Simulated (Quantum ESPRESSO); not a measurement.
## Al L₃ ELNES/XANES of AlCl3 (C2/m) from DFT

Aim: the near-edge shape at the Al L₃ edge of AlCl3 (C2/m), and what the core hole does to it.

Method: X-ray absorption near-edge structure, plane-wave PAW LDA, one-electron final states by a Lanczos continued fraction, in Quantum ESPRESSO 7.5.

## 1. The starting structure

It takes space group C2/m (No. 12, monoclinic). Conventional cell: a = 5.914 Å, b = 10.234 Å, c = 6.148 Å, α = 90.00°, β = 108.25°, γ = 90.00°. Nearest to Cl lie 2 Al at 2.31 Å. Nearest to Al lie 6 Cl at 2.31 Å. Farther neighbours and most contacts between anions are not listed.

## 2. Ground state of the crystal

The ground state comes first: it tells whether the system has a gap, which decides how the excited electron is treated.

The PAW data sets are made with ld1.x, with reconstruction data.

File scf.in:

```
&control
   calculation='scf', prefix='x', pseudo_dir='../pp', outdir='tmp', tprnfor=.true.
/
&system
   ibrav=0, nat=8, ntyp=3, nbnd=29
   ecutwfc=46, ecutrho=260
   occupations='smearing', smearing='mv', degauss=0.015
/
&electrons
   conv_thr=8.0e-08, electron_maxstep=120
   mixing_beta=0.5
/
ATOMIC_SPECIES
Cl 1.0 Cl.lda-nl-kjpaw.UPF
Al3 1.0 Al.lda-n-kjpaw.UPF
Al 1.0 Al.lda-n-kjpaw.UPF
CELL_PARAMETERS angstrom
  2.95700000 -5.11700000 0.00000000
  2.95700000 5.11700000 0.00000000
  -1.92533108 0.00000000 5.83875023
ATOMIC_POSITIONS crystal
Cl   0.78530000 0.78530000 0.77370000
Cl   0.21470000 0.21470000 0.22630000
Cl   0.42689000 0.06951000 0.77520000
Cl   0.93049000 0.57311000 0.22480000
Cl   0.57311000 0.93049000 0.22480000
Cl   0.06951000 0.42689000 0.77520000
Al3  0.16620000 0.83380000 0.00000000
Al   0.83380000 0.16620000 0.00000000
K_POINTS automatic
6 6 5 0 0 0
```

The run is started by

```
OMP_NUM_THREADS=1 mpirun --oversubscribe --bind-to none -np 4 pw.x -nk 4 -in scf.in > scf.out
```

What it wrote:

```text
     [... banner and references ...]
using ibrav=0 with symmetry is DISCOURAGED, use correct ibrav instead

     G-vector sticks info
     --------------------

     Using Slab Decomposition

     bravais-lattice index     =            0
     lattice parameter (alat)  =      11.1682  a.u.
     unit-cell volume          =    1192.3760 (a.u.)^3
     number of atoms/cell      =            8
     number of atomic types    =            3
     number of electrons       =        48.00
     number of Kohn-Sham states=           29
     kinetic-energy cutoff     =      46.0000  Ry
     charge density cutoff     =     260.0000  Ry
     scf convergence threshold =      8.0E-08
     mixing beta               =       0.5000
     number of iterations used =            8  plain     mixing
     Exchange-correlation= SLA  PZ   NOGX NOGC
                           (   1   1   0   0   0   0   0)

     celldm(1)=  11.168192  celldm(2)=   0.000000  celldm(3)=   0.000000
     celldm(4)=   0.000000  celldm(5)=   0.000000  celldm(6)=   0.000000

     crystal axes: (cart. coord. in units of alat)
               a(1) = (   0.500342  -0.865828   0.000000 )
               a(2) = (   0.500342   0.865828   0.000000 )
               a(3) = (  -0.325778   0.000000   0.987952 )

     reciprocal axes: (cart. coord. in units 2 pi/alat)
               b(1) = (  0.999316 -0.577482  0.329525 )
               b(2) = (  0.999316  0.577482  0.329525 )
               b(3) = ( -0.000000  0.000000  1.012195 )

     PseudoPot. #1 for Cl:     Pseudo is Projector augmented-wave + core cor, Zval =  7.0

     PseudoPot. #2 for Al:     Pseudo is Projector augmented-wave + core cor, Zval =  3.0

     PseudoPot. #3 for Al:     Pseudo is Projector augmented-wave + core cor, Zval =  3.0

     atomic species   valence    mass     pseudopotential
     Cl                7.00     1.00000     Cl( 1.00)
     Al3               3.00     1.00000     Al( 1.00)
     Al                3.00     1.00000     Al( 1.00)

      2 Sym. Ops. (no inversion) found

   Cartesian axes

     site n.     atom                  positions (alat units)
         1        Cl     tau(   1) = (   0.5337836   0.0000000   0.7643786  )
         2        Cl     tau(   2) = (   0.1411235   0.0000000   0.2235736  )
         3        Cl     tau(   3) = (  -0.0041729  -0.3094295   0.7658605  )
         4        Cl     tau(   4) = (   0.6790800  -0.3094295   0.2220916  )
         5        Cl     tau(   5) = (   0.6790800   0.3094295   0.2220916  )
         6        Cl     tau(   6) = (  -0.0041729   0.3094295   0.7658605  )
         7        Al3    tau(   7) = (   0.5003424   0.5780265   0.0000000  )
         8        Al     tau(   8) = (   0.5003424  -0.5780265   0.0000000  )

     number of k points=    55  Marzari-Vanderbilt smearing, width (Ry)=  0.0150
                       cart. coord. in units 2pi/alat
        k(    1) = (   0.0000000   0.0000000   0.0000000), wk =   0.0111111
        k(    2) = (   0.0000000   0.0000000   0.2024390), wk =   0.0222222
        k(    3) = (   0.0000000   0.0000000   0.4048779), wk =   0.0222222
        k(    4) = (   0.1665526   0.0962470   0.0549208), wk =   0.0444444
        k(    5) = (   0.1665526   0.0962470   0.2573598), wk =   0.0444444
[...]
k(   53) = (  -0.9993156   0.0000000  -0.3295249), wk =   0.0111111
        k(   54) = (  -0.9993156   0.0000000  -0.1270859), wk =   0.0222222
        k(   55) = (  -0.9993156   0.0000000   0.0753530), wk =   0.0222222

     Dense  grid:    84499 G-vectors     FFT dimensions: (  60,  60,  60)

     Smooth grid:    50209 G-vectors     FFT dimensions: (  50,  50,  54)

     Initial potential from superposition of free atoms

     starting charge      47.9959, renormalised to      48.0000
     Starting wfcs are   32 randomized atomic wfcs
     Checking if some PAW data can be deallocated...

     per-process dynamical memory:   106.3 Mb

     Self-consistent Calculation

     iteration #  1     ecut=    46.00 Ry     beta= 0.50
     Davidson diagonalization with overlap
     ethr =  1.00E-02,  avg # of iterations =  4.1

     Threshold (ethr) on eigenvalues was too large:
     Diagonalizing with lowered threshold

     Davidson diagonalization with overlap
     ethr =  3.26E-04,  avg # of iterations =  3.1

     total energy              =    -535.93671757 Ry
     estimated scf accuracy    <       0.15262227 Ry

     iteration #  2     ecut=    46.00 Ry     beta= 0.50
     Davidson diagonalization with overlap
     ethr =  3.18E-04,  avg # of iterations =  2.6

     total energy              =    -535.95900712 Ry
     estimated scf accuracy    <       0.01291009 Ry

     iteration #  3     ecut=    46.00 Ry     beta= 0.50
     Davidson diagonalization with overlap
     c_bands:  1 eigenvalues not converged
     ethr =  2.69E-05,  avg # of iterations =  9.4

     total energy              =    -535.95999787 Ry
     estimated scf accuracy    <       0.00219078 Ry

     iteration #  4     ecut=    46.00 Ry     beta= 0.50
     Davidson diagonalization with overlap
     ethr =  4.56E-06,  avg # of iterations =  6.0

     total energy              =    -535.96015517 Ry
     estimated scf accuracy    <       0.00024745 Ry

     iteration #  5     ecut=    46.00 Ry     beta= 0.50
     Davidson diagonalization with overlap
     ethr =  5.16E-07,  avg # of iterations =  2.2

     total energy              =    -535.96017269 Ry
     estimated scf accuracy    <       0.00000766 Ry

     iteration #  6     ecut=    46.00 Ry     beta= 0.50
     Davidson diagonalization with overlap
     ethr =  1.60E-08,  avg # of iterations =  3.8

     total energy              =    -535.96017622 Ry
     estimated scf accuracy    <       0.00000099 Ry

     iteration #  7     ecut=    46.00 Ry     beta= 0.50
     Davidson diagonalization with overlap
     ethr =  2.07E-09,  avg # of iterations =  3.9

     total energy              =    -535.96017660 Ry
     estimated scf accuracy    <       0.00000029 Ry

     iteration #  8     ecut=    46.00 Ry     beta= 0.50
     Davidson diagonalization with overlap
     ethr =  6.01E-10,  avg # of iterations =  2.4

     End of self-consistent calculation

          k = 0.0000 0.0000 0.0000 (  6253 PWs)   bands (ev):

   -12.8748 -11.5973 -11.4404 -11.4268 -11.1147 -11.1010  -3.7358  -2.7408
    -1.8271  -1.7065  -1.5502  -1.2426  -1.1016  -0.0668   0.4470   0.5762
     0.6882   0.9568   0.9938   1.5596   1.6412   1.7530   1.7601   1.7933
     7.1493   7.3659   8.8783   9.8209  10.5142

     [... bands of 54 further k-points ...]

     the Fermi energy is     5.6873 ev

!    total energy              =    -535.96017667 Ry
     total all-electron energy =     -6490.962724 Ry
     estimated scf accuracy    <          8.8E-09 Ry
     smearing contrib. (-TS)   =      -0.00000000 Ry
     internal energy E=F+TS    =    -535.96017667 Ry

     The total energy is F=E-TS. E is the sum of the following terms:
     one-electron contribution =     -26.19023904 Ry
     hartree contribution      =      36.63270083 Ry
     xc contribution           =     -46.29175156 Ry
     ewald contribution        =    -153.85758848 Ry
     one-center paw contrib.   =    -346.25329844 Ry

     convergence has been achieved in   8 iterations

     Forces acting on atoms (cartesian axes, Ry/au):

     atom    1 type  1   force =     0.00046847    0.00000030   -0.00040562
     atom    2 type  1   force =    -0.00046847    0.00000030    0.00040562
     atom    3 type  1   force =    -0.00050448   -0.00109144    0.00018886
     atom    4 type  1   force =     0.00050448   -0.00109144   -0.00018886
     atom    5 type  1   force =     0.00050354    0.00109131   -0.00018981
     atom    6 type  1   force =    -0.00050354    0.00109131    0.00018981
     atom    7 type  2   force =    -0.00000000   -0.00196874    0.00000000
     atom    8 type  3   force =    -0.00000000    0.00196841   -0.00000000

     Total force =     0.003800     Total SCF correction =     0.000141

     XML data file, charge density, pseudopotentials, collected wavefunctions

=------------------------------------------------------------------------------=
   JOB DONE.
=------------------------------------------------------------------------------=
```

Elapsed: 49 s, on 4 MPI ranks of Intel Xeon Platinum 8375C at 2.90GHz (Ice Lake), shared host; peak memory 0.22 GiB.

Absorbing atoms carry a label of their own (element plus a letter or digit), as the spectrum program needs them as separate species.

The mesh shows a gap of 5.06 eV, so the hole is first treated in a charged cell, without the excited electron.

## 3. Spectrum without a core hole, Al atom 7

This cheap baseline ignores the attraction of the hole: it shows the absorber's empty states as they are in the ground state.

The absorber has 6 Cl at 2.31 Å (octahedral, site symmetry 2).

File xspectra.in:

```
&input_xspectra
   calculation='xanes_dipole', edge='L3'
   prefix='x', outdir='tmp', xiabs=2, xe0=4.5131
   xonly_plot=.false., x_save_file='xanes.sav'
   xniter=3000, xcheck_conv=20, xerror=0.005
   xcoordcrys=.false., xepsilon(1)=1, xepsilon(2)=0, xepsilon(3)=0
/
&plot
   xnepoint=413, xemin=-10, xemax=45, terminator=.true., cut_occ_states=.true.
   xgamma=0.4
/
&pseudos
   filecore='../Al.wfc'
/
&cut_occ
   cut_desmooth=0.1, cut_stepl=0.05, cut_stepu=0.05, cut_ierror=1e-5
/
5 5 4 0 0 0
```

The run is started by

```
OMP_NUM_THREADS=1 mpirun --oversubscribe --bind-to none -np 4 xspectra.x -nk 4 -in xspectra.in > xspectra.out
```

What it wrote:

```text
     [... banner and references ...]
Reading input_file

     calculation: xanes_dipole

     xepsilon  [cartesian coordinates]:   1.000000   0.000000   0.000000

     xonly_plot: FALSE
        => complete calculation: Lanczos + spectrum plot

     filecore (core-wavefunction file): ../Al.wfc

     main plot parameters:
        cut_occ_states: TRUE
        gamma_mode:  constant
        -> using xgamma [eV]:  0.40
        xemin [eV]: -10.00
        xemax [eV]:  45.00
        xnepoint:  413
        xe0 [eV]:   4.513100 (energy zero read in input file)

[...]
Results of STEP 1 successfully written in x_save_file
     x_save_file name:
     ->  xanes.sav
     x_save_file version:  2

     ... End STEP 1 ...

     ... Begin STEP 2 ...

     The spectrum is calculated using the following parameters:
        xe0 [eV]:    4.5131
        the occupied states are elimintate from the spectrum
        xemin [eV]: -10.00
        xemax [eV]:  45.00
        xnepoint:  413
        constant broadening parameter [eV]:    0.400
        Core level energy [eV]:  -72.50
         (from electron binding energy of neutral atoms in X-ray data booklet)

     Cross-section successfully written in xanes.dat

     ... End STEP 2 ...

                                END JOB XSpectra
```

It took 8.9 min on 4 MPI ranks; peak memory 0.15 GiB; 36 min of CPU time.

The Al L₃ spectrum, Al atom 7, no core hole (energy from the lowest empty level; intensity scaled to a mean of 1 over the first 20 eV; the points at xe0, where the cut of filled states can leave a spike, are interpolated; polarised curves are means over the symmetry-equivalent atoms):

| E (eV) | isotropic | ε ∥ x | ε ∥ y | ε ∥ z |
| --- | --- | --- | --- | --- |
| -2.00 | 0.07 | 0.08 | 0.08 | 0.06 |
| -1.25 | 0.12 | 0.14 | 0.14 | 0.09 |
| -0.50 | 0.28 | 0.32 | 0.32 | 0.20 |
| 0.25 | 1.02 | 1.18 | 1.20 | 0.68 |
| 1.00 | 1.00 | 1.25 | 1.01 | 0.74 |
| 1.75 | 0.74 | 0.81 | 0.69 | 0.71 |
| 2.50 | 1.58 | 1.57 | 1.46 | 1.70 |
| 3.25 | 1.79 | 1.99 | 1.80 | 1.57 |
| 4.00 | 1.64 | 1.82 | 1.82 | 1.28 |
| 4.75 | 1.53 | 1.70 | 1.77 | 1.12 |
| 5.50 | 1.26 | 1.43 | 1.50 | 0.85 |
| 6.25 | 1.21 | 1.37 | 1.51 | 0.76 |
| 7.00 | 1.23 | 1.31 | 1.58 | 0.80 |
| 7.75 | 1.01 | 1.07 | 1.30 | 0.64 |
| 8.50 | 0.69 | 0.68 | 0.91 | 0.48 |
| 9.25 | 0.56 | 0.54 | 0.75 | 0.40 |
| 10.00 | 0.47 | 0.46 | 0.63 | 0.34 |
| 10.75 | 0.57 | 0.58 | 0.73 | 0.41 |
| 11.50 | 0.66 | 0.66 | 0.82 | 0.51 |
| 12.25 | 0.72 | 0.71 | 0.85 | 0.60 |
| 13.00 | 0.77 | 0.75 | 0.93 | 0.64 |
| 13.75 | 0.90 | 0.86 | 1.05 | 0.77 |
| 14.50 | 1.04 | 0.96 | 1.18 | 0.98 |
| 15.25 | 0.97 | 0.84 | 1.12 | 0.95 |
| 16.00 | 0.96 | 0.85 | 1.12 | 0.91 |
| 16.75 | 0.98 | 0.87 | 1.11 | 0.95 |
| 17.50 | 1.03 | 0.88 | 1.15 | 1.05 |
| 18.25 | 0.97 | 0.85 | 1.06 | 1.00 |
| 19.00 | 0.84 | 0.73 | 0.94 | 0.85 |
| 19.75 | 0.83 | 0.73 | 0.94 | 0.82 |
| 20.50 | 0.82 | 0.74 | 0.89 | 0.82 |
| 21.25 | 0.74 | 0.62 | 0.80 | 0.79 |
| 22.00 | 0.74 | 0.61 | 0.77 | 0.82 |
| 22.75 | 0.69 | 0.59 | 0.67 | 0.79 |
| 23.50 | 0.67 | 0.58 | 0.65 | 0.77 |
| 24.25 | 0.59 | 0.52 | 0.58 | 0.67 |
| 25.00 | 0.63 | 0.55 | 0.62 | 0.72 |
| 25.75 | 0.65 | 0.57 | 0.65 | 0.73 |
| 26.50 | 0.67 | 0.59 | 0.65 | 0.77 |
| 27.25 | 0.64 | 0.57 | 0.61 | 0.74 |
| 28.00 | 0.65 | 0.58 | 0.62 | 0.75 |
| 28.75 | 0.64 | 0.59 | 0.57 | 0.77 |
| 29.50 | 0.68 | 0.65 | 0.58 | 0.82 |
| 30.25 | 0.72 | 0.67 | 0.59 | 0.90 |
| 31.00 | 0.76 | 0.74 | 0.59 | 0.95 |
| 31.75 | 0.86 | 0.83 | 0.68 | 1.06 |

Main maxima below 24 eV (height): 0.6 eV (1.28), 3.2 eV (1.79), 4.4 eV (1.67), 7.2 eV (1.26), 14.4 eV (1.04) and 17.8 eV (1.04). At an L edge the dipole rule allows s and d final states: the first features are the absorber's empty s states, and d weight takes over some eV higher.

## 4. Another broadening

The final state's lifetime shortens with energy, so measured features broaden above the edge; the saved Lanczos coefficients are redrawn with a width that grows.

File xspectra_plot.in:

```
&input_xspectra
   calculation='xanes_dipole', edge='L3'
   prefix='x', outdir='tmp', xiabs=2, xe0=4.5131
   xonly_plot=.true., x_save_file='xanes.sav'
   xniter=3000, xcheck_conv=20, xerror=0.005
   xcoordcrys=.false., xepsilon(1)=1, xepsilon(2)=0, xepsilon(3)=0
/
&plot
   xnepoint=413, xemin=-10, xemax=45, terminator=.true., cut_occ_states=.true.
   gamma_mode='variable', gamma_energy(1)=4, gamma_energy(2)=25, gamma_value(1)=0.3, gamma_value(2)=2.5
/
&pseudos
   filecore='../Al.wfc'
/
&cut_occ
   cut_desmooth=0.1, cut_stepl=0.05, cut_stepu=0.05, cut_ierror=1e-5
/
5 5 4 0 0 0
```

The run is started by

```
OMP_NUM_THREADS=1 xspectra.x -in xspectra_plot.in > xspectra_plot.out
```

What it wrote:

```text
     [... banner and references ...]
Reading input_file
     -------------------------------------------------------------------------

     calculation: xanes_dipole

     xonly_plot: TRUE
        => only the spectrum plot

     main plot parameters:
        cut_occ_states: TRUE
        gamma_mode:  variable
        -> first, constant up to point ( 4.00, 0.30) [eV]
        -> then, linear up to point (25.00, 2.50) [eV]
        -> finally, constant up to xemax
        xemin [eV]: -10.00
        xemax [eV]:  45.00
        xnepoint:  413
[...]
xemin [eV]: -10.00
        xemax [eV]:  45.00
        xnepoint:  413
        energy-dependent broadening parameter:
         -> first, constant up to point ( 4.00, 0.30) [eV]
         -> then, linear up to point (25.00, 2.50) [eV]
         -> finally, constant up to xemax
        Core level energy [eV]:  -72.50
         (from electron binding energy of neutral atoms in X-ray data booklet)

     Cross-section successfully written in xanes.dat

     -------------------------------------------------------------------------
                                END JOB XSpectra
     -------------------------------------------------------------------------
[key lines of the parts left out:]
Fermi level [eV]:   1.9833
```

It took 14 s on 1 MPI rank; peak memory 0.05 GiB.

With a Lorentzian half width 0.3 eV up to 4 eV, rising linearly to 2.5 eV at 25 eV (counted from xe0, 2.5 eV below the zero used here), the maxima are 0.6 eV (1.48), 3.2 eV (1.75) and 16.2 eV (0.92).

## 5. Cell without a hole, the energy reference

The photon energy needs a difference of total energies, so the cell and mesh of the coming hole run are first run without a hole.

scf.in, as its differences from that of step 2:

```diff
@@ -4,5 +4,5 @@
 &system
-   ibrav=0, nat=8, ntyp=3, nbnd=29
+   ibrav=0, nat=8, ntyp=2, nbnd=28
    ecutwfc=46, ecutrho=260
-   occupations='smearing', smearing='mv', degauss=0.015
+   occupations='fixed'
 /
@@ -14,3 +14,2 @@
 Cl 1.0 Cl.lda-nl-kjpaw.UPF
-Al3 1.0 Al.lda-n-kjpaw.UPF
 Al 1.0 Al.lda-n-kjpaw.UPF
@@ -27,5 +26,5 @@
 Cl   0.06951000 0.42689000 0.77520000
-Al3  0.16620000 0.83380000 0.00000000
+Al   0.16620000 0.83380000 0.00000000
 Al   0.83380000 0.16620000 0.00000000
 K_POINTS automatic
-6 6 5 0 0 0
+4 4 3 0 0 0
```

The run is started by

```
OMP_NUM_THREADS=1 mpirun --oversubscribe --bind-to none -np 4 pw.x -nk 4 -in scf.in > scf.out
```

What it wrote:

```text
     [... banner and references ...]
[banner, memory and clock lines left out]
using ibrav=0 with symmetry is DISCOURAGED, use correct ibrav instead

     G-vector sticks info

     bravais-lattice index     =            0
     lattice parameter (alat)  =      11.1682  a.u.
     unit-cell volume          =    1192.3760 (a.u.)^3
     number of atoms/cell      =            8
     number of atomic types    =            2
     number of electrons       =        48.00
[...]
Forces acting on atoms (cartesian axes, Ry/au):

     atom    1 type  1   force =     0.00046764   -0.00000000   -0.00039953
     atom    2 type  1   force =    -0.00046764   -0.00000000    0.00039953
     atom    3 type  1   force =    -0.00050461   -0.00109202    0.00019455
[...]
atom    7 type  2   force =    -0.00000000   -0.00196901   -0.00000000
     atom    8 type  2   force =    -0.00000000    0.00196901   -0.00000000

     Total force =     0.003801     Total SCF correction =     0.000223

     XML data file, charge density, pseudopotentials, collected wavefunctions
[key lines of the parts left out:]
!    total energy              =    -535.96016418 Ry
convergence has been achieved in   8 iterations
```

Wall time 18 s (4 MPI ranks); peak memory 0.19 GiB; 70 s of CPU time.

Reference energy: -88314.047 eV with the cores included.

(Part 1 of 4 ends here.)

[Banner, clock and machine lines of the logs are left out without a mark of their own.]

[Logs are printed without paths, hosts, clocks, repeated set-up lines and the standing remarks that a program may print on its own settings, such as how far it seeks lower states.]

[Hosts, paths, dates, database ids (printed as entryN), source tags and the programs' standing remarks are cut or masked in the printed files.]

[Lists of maxima count a maximum above −3 eV only where it reaches 4 % of the highest in the window and stands out from its surroundings by 2 % of it (1.5 % where it reaches 55 %); shoulders and weaker maxima are passed over, and of the rest the first, up to two pre-edge ones and the few strongest are named.]
